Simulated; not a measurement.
**Anharmonic phonons and stability of AlP (F-43m)**

Wanted: self-consistent phonon frequencies, thermal pressure and a stability verdict for AlP.

Main program and level: unnamed code; DFT LDA, scalar-relativistic, plane waves, PAW; PAW set soft_1.

The database entry behind the starting cell differs from later determinations by our own check (0.1 to 0.3 % short, probably kX units), so it need not match the best structure at ambient conditions.

## (1) The structure

The structure is cubic, space group F-43m (No. 216). Conventional cell: a = 5.451 Å, b = 5.451 Å, c = 5.451 Å, α = 90.00°, β = 90.00°, γ = 90.00°. Nearest to Al lie 4 P at 2.36 Å. P has 4 Al at 2.36 Å nearest. Farther neighbours are not listed.

## (2) Probe on a coarse mesh

Before spending time, one coarse run tells the gap and the pressure of the starting cell.

Input file input.yaml:

```yaml
crystal:
  lattice:
    - [0.0, 2.7255, 2.7255]
    - [2.7255, 0.0, 2.7255]
    - [2.7255, 2.7255, 0.0]
  atoms:
    - { symbol: Al, position: [0.0, 0.0, 0.0] }
    - { symbol: P, position: [0.25, 0.25, 0.25] }
kpoints:
  mp_grid: { grid: [6, 6, 6] }
hamiltonian:
  xc: lda
  pseudopotentials: { kind: paw, paw: { folder: soft_1 }, xc_functional: pbe }
scf:
  occupations: { method: gaussian, width: 0.1 }
  lower_state_search: "off"
output:
  forces: true
  stress: true
  eigenvalues: true
```

Started as:

```
$ dft run input.yaml --threads 8 --pin off --max-ram 16384MiB --backend cpu --events-out ev --progress --plain --runs-dir out
```

Numbers of over 12 decimals in the logs are rounded to 6 here.

What it wrote:

```text
Engine: dft, aarch64-unknown-linux-gnu
Pseudopotentials: kind: paw
Pseudopotential: Al, paw, valence charge 3, recommended cutoff 420 eV (normal), soft_1/Al.paw
Pseudopotential: P, paw, valence charge 5, recommended cutoff 420 eV (normal), soft_1/P.paw
Functional definition: SPW92
  exchange = slater_x
  correlation = pw_c
Crystal: 2 atoms, lattice volume = 40.492 Å³
Basis set: ecut = 420 eV, 749 PW (Γ)
Bands: 8, of which v1, the nominal top of the filled ones, is band 4 counted from 1 (3 counted from 0)
Symmetry: 24 space group operations
Space group: F-43m (ITA 216), of the structure as read, at distance tolerance 3.4e-5 Å
k-points: 16 of 216 (time reversal used)
Non-local potential: Al, projectors of the file, l = 0: 2, l = 1: 2, l = 2: 1
Non-local potential: P, projectors of the file, l = 0: 2, l = 1: 2, l = 2: 1
PAW form: soft (Blöchl's): semilocal exchange-correlation on the pseudo side does not see the compensation charge
PAW frozen core: Al, regenerated for the run's functional, and the local potential with it (the file was generated under x = pbe(κ = 0.804, μ = 0.219515), c = pbe(β = 0.066725))
PAW frozen core: P, regenerated for the run's functional, and the local potential with it (the file was generated under x = pbe(κ = 0.804, μ = 0.219515), c = pbe(β = 0.066725))
PAW one-centre angular grid: Al, 110 points (default); XC on 64 Gauss nodes
PAW one-centre angular grid: P, 110 points (default); XC on 64 Gauss nodes
Initial density: superposition of atomic densities (chi_scale 0.1, normalization cell, long waves kept (reshape's long-wave potential 0.00 eV rms))
Initial wavefunctions: pseudopotential atomic-orbital guess
Functional: x = slater, c = lda
SCF iter   1: F=—  HF=-1240.412711 eV  |F-HF|=—  |Δ(HF+E_count)|=         —  Δρ=4.49e-2  dr2=1.07e0  ethr=3.10e-3  ⟨swp⟩=6.1  Hψ=1242  notcnv=0
preconditioner: auto → none  [insulator: Δε(μ)=2.144 eV  Ē_g=10.197 eV  σ=0.100 eV  W_gap=1.00  n_scr=8 (ndim 8)  ℏωp=16.5 eV  f_vac=0.000  D(μ)=0.00/eV (n_scr^D=0)  ε∞_Penn≈3.6]
SCF iter   2: F=—  HF=-1240.062568 eV  |F-HF|=—  |Δ(HF+E_count)|=   3.50e-1  Δρ=1.79e-2  dr2=9.19e-2  ethr=3.10e-3  ⟨swp⟩=3.2  Hψ=407  notcnv=0
SCF iter   3: F=—  HF=-1240.034070 eV  |F-HF|=—  |Δ(HF+E_count)|=   2.85e-2  Δρ=5.95e-3  dr2=1.13e-2  ethr=1.15e-3  ⟨swp⟩=2.1  Hψ=189  notcnv=0
SCF iter   4: F=—  HF=-1240.030618 eV  |F-HF|=—  |Δ(HF+E_count)|=   3.45e-3  Δρ=5.15e-4  dr2=1.09e-4  ethr=1.41e-4  ⟨swp⟩=2.0  Hψ=172  notcnv=0
SCF iter   5: F=—  HF=-1240.030595 eV  |F-HF|=—  |Δ(HF+E_count)|=   2.37e-5  Δρ=4.45e-5  dr2=8.01e-7  ethr=1.36e-6  ⟨swp⟩=2.6  Hψ=196  notcnv=0
SCF iter   6: F=—  HF=-1240.030594 eV  |F-HF|=—  |Δ(HF+E_count)|=   1.02e-6  Δρ=1.45e-5  dr2=6.14e-8  ethr=1.25e-9  ⟨swp⟩=7.8  Hψ=860  notcnv=0
SCF iter   7: F=-1240.030594 eV  HF=-1240.030594 eV  |F-HF|=2.01e-10  |Δ(HF+E_count)|=   1.85e-8  Δρ=1.17e-6  dr2=4.81e-10  ethr=7.68e-10  ⟨swp⟩=3.0  Hψ=470  notcnv=0
SCF 1 converged in 7 iterations: F = -1240.030594 eV  dr2 = 4.81e-10
  greatest PAW one-centre occupation: 0.770 electrons in one spin orbital (limit 2), on the P atom at site 1 (counted from 0), in its partial waves of l = 0
SCF converged after 7 iterations
Free energy (F): -1240.030594 eV
Harris-Foulkes:  -1240.030594 eV  (|F-HF|=2.01e-10)
Internal energy: -1240.030594 eV  (E = F + TS)
E sigma→0 (E₀):  -1240.030594 eV
Fermi energy:    5.622775 eV
--- Per-component energies (eV) ---
  E_band       = 3.477742
  E_kinetic    = 92.318464
  E_local      = -79.670588  (includes V_loc(G=0)·N_el)
  E_nonlocal   = 44.538436
  E_hartree    = 24.825854
  E_xc         = -109.917678
  E_vxc        = -91.160574  (∫ρ·V_xc dr)
  E_paw        = -974.624232  (= ΣΔE_a)
  E_vpaw       = -12.199789  (= ΣTr[D̂ρ^β])
  E_aug_tail   = -0.000004  (compensation charges beyond the density's cutoff)
  E_ewald      = -237.673915
  E_core_change = 0.173068  (= ΣΔE_core)
  E_smearing   = -0.000000  (= −TS)
  E_closure    = 0.000000  (closes the sum)
  Σ components = -1240.030594   (vs F -1240.030594, Δ=0.00e0)
--- Forces (eV/Å), atoms counted from 1 ---
  atom   1  Al     0.00000000     0.00000000     0.00000000
  atom   2  P     -0.00000000    -0.00000000    -0.00000000
  max |Σ_I F_I| component: 3.70e-17 eV/Å
--- Stress (GPa, compression-positive) ---
       -0.794914       0.000000      -0.000000
       -0.000000      -0.794914       0.000000
       -0.000000       0.000000      -0.794914
  P = ⅓ Tr σ = -0.7949 GPa (-7.949 kbar)
--- Band table (eV; the first three rows and the last of 16) ---
  k-point 0: bands = ["-6.6293", "4.9066", "4.9066", "4.9066", "8.0498", "9.3844", "9.3844", "9.3844"]
  k-point 1: bands = ["-6.3232", "3.0012", "4.6612", "4.6612", "8.4043", "9.8194", "9.8194", "10.4533"]
  k-point 2: bands = ["-5.5232", "0.5136", "4.2876", "4.2876", "7.8245", "9.8653", "9.8653", "12.6863"]
  k-point 15: bands = ["-4.2108", "-0.1915", "1.9493", "2.1931", "8.1056", "9.1045", "12.4469", "12.8012"]
```

Elapsed: 0.28 s, on 8 threads of Arm Neoverse V1, shared host; peak memory 0.27 GiB.

Reading the cycles: dr2 is the Hartree energy of the density residual (eV), the measure of convergence; HF is the Harris–Foulkes estimate of the energy, which meets the free energy F at convergence.

Numbers from this step:

| Property | Result |
| --- | --- |
| pressure | -0.7949 GPa |
| gap on the k-mesh | 1.432 eV |
| volume per atom | 20.25 Å³/atom |

The start is under -0.79 GPa at this level and looks like an insulator or semiconductor on this mesh.

## (3) Finding the static equilibrium

Phonons are second derivatives about a minimum, so cell and atoms are relaxed first, inside the symmetry of the start.

input.yaml, the sections that differ from step 2:

```yaml
kpoints:
  mp_grid: { grid: [8, 8, 8] }
scf:
  occupations: { method: gaussian, width: 0.02 }
  lower_state_search: "off"
relax:
  adjacent_minimum: "off"
  f_tol: 0.005
  max_steps: 80
  cell: { stress_tol: 0.05 }
# crystal, hamiltonian, output: as in step 2
```

What it wrote:

```text
[...]
Crystal: 2 atoms, lattice volume = 40.492 Å³
Basis set: ecut = 420 eV, 749 PW (Γ)
Bands: 8, of which v1, the nominal top of the filled ones, is band 4 counted from 1 (3 counted from 0)
Symmetry: 24 space group operations
[...]
k-points: 29 of 512 (time reversal used)
[...]
SCF iter   1: F=—  HF=-1240.417988 eV  |F-HF|=—  |Δ(HF+E_count)|=         —  Δρ=4.47e-2  dr2=1.06e0  ethr=3.10e-3  ⟨swp⟩=6.4  Hψ=2305  notcnv=0
[...]
SCF iter   7: F=-1240.039133 eV  HF=-1240.039133 eV  |F-HF|=3.82e-10  |Δ(HF+E_count)|=   2.36e-8  Δρ=1.46e-6  dr2=8.19e-10  ethr=9.36e-10  ⟨swp⟩=2.9  Hψ=862  notcnv=0
SCF 1 converged in 7 iterations: F = -1240.039133 eV  dr2 = 8.19e-10
[...]
relax step   1: F+E_penalty+E_count = -1240.03913304 eV  Δ(F+E_penalty+E_count) = +0.000e0 eV  max|allowed force component| = 1.665e-16 eV/Å  Δτ_max = 0.0000 Å  P = -0.831 GPa  Ω = 40.492 Å³  (7 SCF iters, dr2 threshold 1.00e-7 eV, accepted)
Crystal: 2 atoms, lattice volume = 40.212 Å³
[...]
iter 1 solved again at ethr=1.44e-6 eV; its pass at ethr=3.10e-3 eV (dr2=1.16e-4 eV) is discarded
[...]
SCF iter   4: F=-1240.040083 eV  HF=-1240.040083 eV  |F-HF|=9.11e-9  |Δ(HF+E_count)|=   3.10e-7  Δρ=7.74e-6  dr2=1.80e-8  ethr=2.50e-9  ⟨swp⟩=6.5  Hψ=1352  notcnv=0
SCF 2 converged in 4 iterations: F = -1240.040083 eV  dr2 = 1.80e-8
relax step   2: F+E_penalty+E_count = -1240.04008281 eV  Δ(F+E_penalty+E_count) = -9.498e-4 eV  max|allowed force component| = 5.551e-17 eV/Å  Δτ_max = 0.0000 Å  P = -0.220 GPa  Ω = 40.212 Å³  energy of the carried Pulay correction = +2.813e-5 eV  (4 SCF iters, dr2 threshold 2.00e-7 eV, accepted)
Crystal: 2 atoms, lattice volume = 40.112 Å³
[...]
SCF iter   3: F=-1240.040160 eV  HF=-1240.040160 eV  |F-HF|=5.96e-8  |Δ(HF+E_count)|=   5.35e-7  Δρ=1.40e-5  dr2=9.74e-8  ethr=1.51e-9  ⟨swp⟩=6.9  Hψ=1403  notcnv=0
SCF 3 converged in 3 iterations: F = -1240.040160 eV  dr2 = 9.74e-8
relax step   3: F+E_penalty+E_count = -1240.04016041 eV  Δ(F+E_penalty+E_count) = -7.760e-5 eV  max|allowed force component| = 4.163e-17 eV/Å  Δτ_max = 0.0000 Å  P = +0.003 GPa  Ω = 40.112 Å³  energy of the carried Pulay correction = +3.821e-5 eV  (3 SCF iters, dr2 threshold 1.21e-7 eV, accepted)
[...]
SCF iter   5: F=-1240.040120 eV  HF=-1240.040120 eV  |F-HF|=2.27e-13  |Δ(HF+E_count)|=  2.96e-12  Δρ=3.61e-8  dr2=5.27e-13  ethr=1.00e-12  ⟨swp⟩=6.7  Hψ=1192  notcnv=0
SCF 4 converged in 5 iterations: F = -1240.040120 eV  dr2 = 5.27e-13
relax step   4: F+E_penalty+E_count = -1240.04011971 eV  Δ(F+E_penalty+E_count) = +4.070e-5 eV  max|allowed force component| = 4.395e-17 eV/Å  Δτ_max = 0.0000 Å  P = +0.001 GPa  Ω = 40.112 Å³  stress off target by 1.42e-3 GPa  SCF on the basis re-selected at this cell (its energy is not comparable with the rows above)  (5 SCF iters)
basis re-selected at this cell: Δ(F+E_penalty+E_count) = +4.070e-5 eV, ΔP = -0.001 GPa vs the last step (what re-selecting the basis moved, of the pressure what is left beyond the Pulay correction that the steps carried, after the strain that the cell walked since its last selection, with what the two solves' SCF thresholds leave and, on support functions, any second-order correction that the steps lacked; it is no m [...]
SCF converged after 5 iterations
Free energy (F): -1240.040120 eV
[...]
Internal energy: -1240.040120 eV  (E = F + TS)
E sigma→0 (E₀):  -1240.040120 eV
Fermi energy:    5.702129 eV
[...]
--- Stress (GPa, compression-positive) ---
        0.001417       0.000000       0.000000
        0.000000       0.001417       0.000000
        0.000000       0.000000       0.001417
  P = ⅓ Tr σ = 0.0014 GPa (0.014 kbar)
--- Band table (eV; the first three rows and the last of 29) ---
[...]
--- Relaxed structure (3 steps of the walk, 3 accepted, 1 SCFs on fresh bases) ---
  F+E_penalty+E_count = -1240.04011971 eV   max|allowed force component| = 4.395e-17 eV/Å   (the final SCF, on the basis selected at the relaxed cell)
  cell:  # Å, volume = 40.1120 Å³
    - [0, 2.716949, 2.716949]
    - [2.716949, 0, 2.716949]
    - [2.716949, 2.716949, 0]
  atoms:
    - { symbol: Al, position: [0, 0, 0] }
    - { symbol: P, position: [0.25, 0.25, 0.25] }
```

It took 1.1 s on 8 threads; peak memory 0.33 GiB; 6 s of CPU time.

Step by step:

```tsv
step	energy less that of the first step (eV)	largest force component (eV/Å)	pressure (GPa)	volume (Å³)
1	0.0000	0.0000	-0.83	40.49
2	-0.0010	0.0000	-0.22	40.21
3	-0.0010	0.0000	0.00	40.11
4*	-0.0010	0.0000	0.00	40.11
```

Relaxation steps marked * repeat the geometry before them on a plane-wave basis chosen anew for their cell, so energy and pressure can jump there.

Forces are held to the 24 operations that the run works with; a distortion that breaks them can't arise in this run.

```tsv
conventional cell, symmetrised	before	after	change
a (Å)	5.451	5.434	-0.3 %
b (Å)	5.451	5.434	-0.3 %
c (Å)	5.451	5.434	-0.3 %
volume (Å³/atom)	20.25	20.06	-0.9 %
```

The relaxed structure:

```cif
data_structure
_symmetry_space_group_name_H-M 'P 1'
_symmetry_Int_Tables_number 1
_cell_length_a 3.8423
_cell_length_b 3.8423
_cell_length_c 3.8423
_cell_angle_alpha 60.000
_cell_angle_beta 60.000
_cell_angle_gamma 60.000
_cell_volume 40.11
loop_
_atom_site_label
_atom_site_type_symbol
_atom_site_fract_x
_atom_site_fract_y
_atom_site_fract_z
_atom_site_occupancy
Al1 Al 0.00000 0.00000 0.00000 1
P2 P 0.25000 0.25000 0.25000 1
```

Numbers from this step:

```
pressure          : 0.001417 GPa
gap on the k-mesh : 1.419 eV
volume per atom   : 20.06 Å³/atom
```

The relaxation ends with a pressure of 0.00 GPa.

## (4) Relaxing to small residual forces and stress

The thresholds are tightened for a last relaxation ahead of the phonons, and where mesh or smearing change with them the cell follows.

input.yaml, the sections that differ from step 3:

```yaml
crystal:
  lattice:
    - [0.0, 2.7169490096, 2.7169490096]
    - [2.7169490096, 0.0, 2.7169490096]
    - [2.7169490096, 2.7169490096, 0.0]
  atoms:
    - { symbol: Al, position: [0.0, 0.0, 0.0] }
    - { symbol: P, position: [0.25, 0.25, 0.25] }
scf:
  occupations: { method: fixed }
  lower_state_search: "off"
relax:
  adjacent_minimum: "off"
  f_tol: 0.001
  max_steps: 60
  cell: { stress_tol: 0.01 }
# kpoints, hamiltonian, output: as in step 3
```

What it wrote:

```text
[...]
Crystal: 2 atoms, lattice volume = 40.112 Å³
Basis set: ecut = 420 eV, 749 PW (Γ)
Bands: 8, of which v1, the nominal top of the filled ones, is band 4 counted from 1 (3 counted from 0)
Symmetry: 24 space group operations
[...]
k-points: 29 of 512 (time reversal used)
[...]
P = ⅓ Tr σ = 0.0014 GPa (0.014 kbar)
--- Band table (eV; the first three rows and the last of 29) ---
[...]
--- Relaxed structure (1 steps of the walk, 1 accepted, 1 SCFs on fresh bases) ---
[...]
cell:  # Å, volume = 40.1120 Å³
    - [0.0, 2.7169490096, 2.7169490096]
    - [2.7169490096, 0.0, 2.7169490096]
    - [2.7169490096, 2.7169490096, 0.0]
  atoms:
    - { symbol: Al, position: [0.0, 0.0, 0.0] }
    - { symbol: P, position: [0.25, 0.25, 0.25] }
[key lines of the parts left out:]
SCF converged after 5 iterations
Free energy (F): -1240.040120 eV
Fermi energy:    4.992809 eV
```

The job ended after 0.62 s (8 threads; peak memory 0.31 GiB; 3.3 s of CPU time).

Little changed from the start: no atom moved by 0.005 Å and no cell edge by 0.1 %.

Numbers from this step:

| Property | Result |
| --- | --- |
| pressure | 0.001419 GPa |

The residual pressure is 0.0014 GPa, small enough for phonons.

(Continued in part 2 of 2.)

[Logs are printed without paths, hosts, clocks, repeated set-up lines and the standing remarks that a program may print on its own settings, such as how far it seeks lower states.]

[Hosts, paths, dates, database ids (printed as entryN), source tags and the programs' standing remarks are cut or masked in the printed files.]

[A step with changed settings may run another functional than the one named; its input shows which.]
